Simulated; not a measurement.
## Magnetocrystalline anisotropy of LaCo5

Wanted: the anisotropy energy of LaCo5 on more than one mesh.

Method: LDA; plane-wave spin-polarised DFT, collinear, default PAW files, self-consistent single point.

Report form: the programs' logs are mostly left out.

In doubt: warnings of the run leave room for a lower electronic state (in some of the runs), so energies may not be the lowest and differences between runs may mislead.

## Step 1: The structure

Symmetry: P6/mmm, No. 191, hexagonal system. The conventional cell has a = 5.109 Å, b = 5.109 Å, c = 3.970 Å, α = 90.00°, β = 90.00°, γ = 120.00°. La has 18 Co at 2.95 to 3.24 Å nearest. Nearest to Co lie 9 Co at 2.47 to 2.95 Å and 3 La at 2.95 Å. Nearest to Co lie 8 Co at 2.47 to 2.55 Å and 4 La at 3.24 Å. Farther neighbours are not listed.

Structure file:

```cif
data_structure
_symmetry_space_group_name_H-M 'P6/mmm'
_symmetry_Int_Tables_number 191
_cell_length_a 5.1090
_cell_length_b 5.1090
_cell_length_c 3.9700
_cell_angle_alpha 90.000
_cell_angle_beta 90.000
_cell_angle_gamma 120.000
_cell_volume 89.74
loop_
_atom_site_label
_atom_site_type_symbol
_atom_site_symmetry_multiplicity
_atom_site_Wyckoff_symbol
_atom_site_fract_x
_atom_site_fract_y
_atom_site_fract_z
_atom_site_occupancy
La1 La 1 a 0.00000 0.00000 0.00000 1
Co1 Co 2 c 0.33333 0.66667 0.00000 1
Co2 Co 3 g 0.50000 0.00000 0.50000 1
```

## Step 2: The magnetic state

The anisotropy is taken about the ferromagnetic state from the start «ferro +++++», the lowest with moments of 4 typed orders that finished; other orders were not tried. Wavevectors q are in fractions of the reciprocal vectors of the smallest cell of the crystal, not of the conventional one.

input.yaml reads:

```yaml
crystal:
  lattice:
    - [5.109, 0.0, 0.0]
    - [-2.5545, 4.4245237879, 0.0]
    - [0.0, 0.0, 3.97]
  atoms:
    - { symbol: La, position: [0.0, 0.0, 0.0] }
    - { symbol: Co, position: [0.3333333333, 0.6666666667, 0.0], spin: 2.0 }
    - { symbol: Co, position: [0.6666666667, 0.3333333333, 0.0], spin: 2.0 }
    - { symbol: Co, position: [0.5, 0.0, 0.5], spin: 2.0 }
    - { symbol: Co, position: [0.5, 0.5, 0.5], spin: 2.0 }
    - { symbol: Co, position: [0.0, 0.5, 0.5], spin: 2.0 }
magnetization:
  spin_polarized: true
kpoints:
  mp_grid: { grid: [10, 10, 12] }
hamiltonian:
  xc: lda
scf:
  occupations: { method: fermi_dirac, width: 0.1 }
  lower_state_search: "off"
checkpoint:
  write: ground.run
  compress: false
  write_wavefunctions: false
  write_every: 100000
```

On the command line:

```sh
> dft run input.yaml --threads 4 --pin off --max-ram 8192MiB --backend cpu --events-out ev --progress --plain --runs-dir out
```

Elapsed: 23 s, on 4 threads of Arm Neoverse V2, shared host; peak memory 0.96 GiB.

Site moment by atom:

| atom | site moment (μB) |
| --- | --- |
| La1 | -0.15 |
| Co2 | 1.51 |
| Co3 | 1.51 |
| Co4 | 1.47 |
| Co5 | 1.47 |
| Co6 | 1.47 |

## Step 3: Anisotropy on a 12×12×14 mesh

Without spin–orbit coupling the computed energy does not depend on the moments' direction. This run adds it in second variation and turns the moments along several directions.

input.yaml, the sections that differ from step 2:

```yaml
crystal:
  lattice:
    - [5.109, 0.0, 0.0]
    - [-2.5545, 4.4245237879, 0.0]
    - [0.0, 0.0, 3.97]
  atoms:
    - { symbol: La, position: [0.0, 0.0, 0.0] }
    - { symbol: Co, position: [0.3333333333, 0.6666666667, 0.0], spin: 1.5 }
    - { symbol: Co, position: [0.6666666667, 0.3333333333, 0.0], spin: 1.5 }
    - { symbol: Co, position: [0.5, 0.0, 0.5], spin: 1.5 }
    - { symbol: Co, position: [0.5, 0.5, 0.5], spin: 1.5 }
    - { symbol: Co, position: [0.0, 0.5, 0.5], spin: 1.5 }
output:
  eigenstates:
    nscf_kmesh: { grid: [12, 12, 14] }
    top_band: c96
    magnetocrystalline_anisotropy: {}
checkpoint:
  read: ground.run
# magnetization, kpoints, hamiltonian, scf: as in step 2
```

Elapsed: 1.7 min, on 4 threads; peak memory 1.9 GiB; 6.6 min of CPU time.

Read from the output:

- free energy: -31389.5345 eV
- magnetization: 6.870 μB
- symmetry operations: 24
- final state: ferromagnetic
- kernel scale: 1.014
- Goldstone residual: 0.01748
- uniaxial constants K1, K2: 0.6984, -0.005377 meV
- K1, K2 by tetrahedra: 1.146, -0.3547 meV

Force theorem, second variation; meV a cell from the first direction. Anisotropy, by row:

| x | y | z | energy (meV) | energy tetrahedra (meV) | beyond first order (meV) | spread (meV) | spread tetrahedra (meV) | on atom La1 (meV) | on atom Co2 (meV) | on atom Co3 (meV) | on atom Co4 (meV) | on atom Co5 (meV) |
| --- | --- | --- | --- | --- | --- | --- | --- | --- | --- | --- | --- | --- |
| 0 | 0 | 1 | 0 | 0 | 0.001989 | 0 | 0 | 0 | 0 | 0 | 0 | 0 |
| 1 | 0 | 0 | 0.693 | 0.7915 | 0.001055 | 0.02737 | 1.262 | 0.07431 | 0.126 | 0.126 | 0.172 | 0.07501 |
| 0.866 | 0.5 | 0 | 0.693 | 0.7911 | 0.001055 | 0.02738 | 1.262 | 0.0743 | 0.1259 | 0.1259 | 0.1395 | 0.1395 |
| 0.7071 | 0 | 0.7071 | 0.3479 | 0.4843 | 0.001551 | 0.01368 | 0.6709 | 0.03771 | 0.06451 | 0.06451 | 0.08608 | 0.03701 |

Energies count from the first direction. The columns «spread» are the scatter between sub-meshes. A cell here is the cell of the run, with 6 atoms. «Beyond first order» is the run's estimate of what its approximation leaves out. The last columns give the parts found on single atoms (the first five of 6), which need not add up to the whole.

The directions spread over 0.693 meV a cell, the easiest of those tried, (0.00, 0.00, 1.00), lying 0° from the conventional c axis. The largest of the run's measures of uncertainty (scatter between sub-meshes where computed, gap between the sums, terms beyond first order) is 1.26 meV.

## Step 4: Anisotropy on a 18×18×20 mesh

Differences of this size are sensitive to the sampling, so the pass is repeated on another mesh.

input.yaml, as its differences from that of step 3:

```diff
@@ -23,3 +23,3 @@
   eigenstates:
-    nscf_kmesh: { grid: [12, 12, 14] }
+    nscf_kmesh: { grid: [18, 18, 20] }
     top_band: c96
```

It took 3.9 min on 4 threads; peak memory 3.4 GiB; 15 min of CPU time.

Numbers from this step:

```yaml
free_energy: -31389.5345 eV
magnetization: 6.870 μB
symmetry_operations: 24
final_state: ferromagnetic
kernel_scale: 1.014
goldstone_residual: 0.01753
uniaxial_constants_k1_k2: 0.7014, -0.005382 meV
k1_k2_by_tetrahedra: 1.252, -0.3507 meV
```

Force theorem, second variation; meV a cell from the first direction. Anisotropy, by row:

| x | y | z | energy (meV) | energy tetrahedra (meV) | beyond first order (meV) | spread (meV) | spread tetrahedra (meV) | on atom La1 (meV) | on atom Co2 (meV) | on atom Co3 (meV) | on atom Co4 (meV) | on atom Co5 (meV) |
| --- | --- | --- | --- | --- | --- | --- | --- | --- | --- | --- | --- | --- |
| 0 | 0 | 1 | 0 | 0 | 0.001992 | 0 | 0 | 0 | 0 | 0 | 0 | 0 |
| 1 | 0 | 0 | 0.696 | 0.899 | 0.001055 | 0.01938 | 0.4678 | 0.07703 | 0.1251 | 0.1251 | 0.1722 | 0.07583 |
| 0.866 | 0.5 | 0 | 0.696 | 0.9045 | 0.001055 | 0.01938 | 0.4627 | 0.07703 | 0.1251 | 0.1251 | 0.1399 | 0.1399 |
| 0.7071 | 0 | 0.7071 | 0.3493 | 0.5382 | 0.001552 | 0.009685 | 0.2665 | 0.03908 | 0.06407 | 0.06407 | 0.08616 | 0.03741 |

The directions spread over 0.696 meV a cell, the easiest of those tried, (0.00, 0.00, 1.00), lying 0° from the conventional c axis. The largest of the run's measures of uncertainty (scatter between sub-meshes where computed, gap between the sums, terms beyond first order) is 0.468 meV.

## Step 5: Convergence

| mesh | range of energies (meV a cell) | easiest, from c (°) | time |
| --- | --- | --- | --- |
| 12×12×14 | 0.693 | 0 | 1.7 min |
| 18×18×20 | 0.696 | 0 | 3.9 min |

## Step 6: Outcome

```yaml
easiest_direction_tried: (0.00, 0.00, 1.00)
angle_of_the_lowest_from_c: 0°
spread_of_the_directions_energies: 0.696 meV a cell
```

In words: On the finest mesh the easiest of the directions tried lies 0° from the c axis, and turning to the hardest one tried costs 0.696 meV a cell of 6 atoms; the run's largest measure of uncertainty is 0.468 meV. Between the last two meshes the direction of the smeared sum stays and the size goes from 0.693 to 0.696 meV.

What this leaves open: The anisotropy comes from the force theorem. The anisotropy from dipole–dipole forces, which matters for large moments, is not included. The cell is a database entry; whether it is the phase that this substance takes at low temperature was not checked, so the results belong to this structure alone. The program's own search for lower states was off in the run that this rests on.

[Logs and program files are shortened in this print: banners, set-up blocks, solver, clock and traceback lines can be left out without a mark of their own.]

[Logs are printed without paths, hosts, clocks, repeated set-up lines and the standing remarks that a program may print on its own settings, such as how far it seeks lower states.]

[Hosts, paths, dates, database ids (printed as entryN), source tags and the programs' standing remarks are cut or masked in the printed files.]

[Where a cell is said to come from a database of computed structures, the database is the Materials Project.]
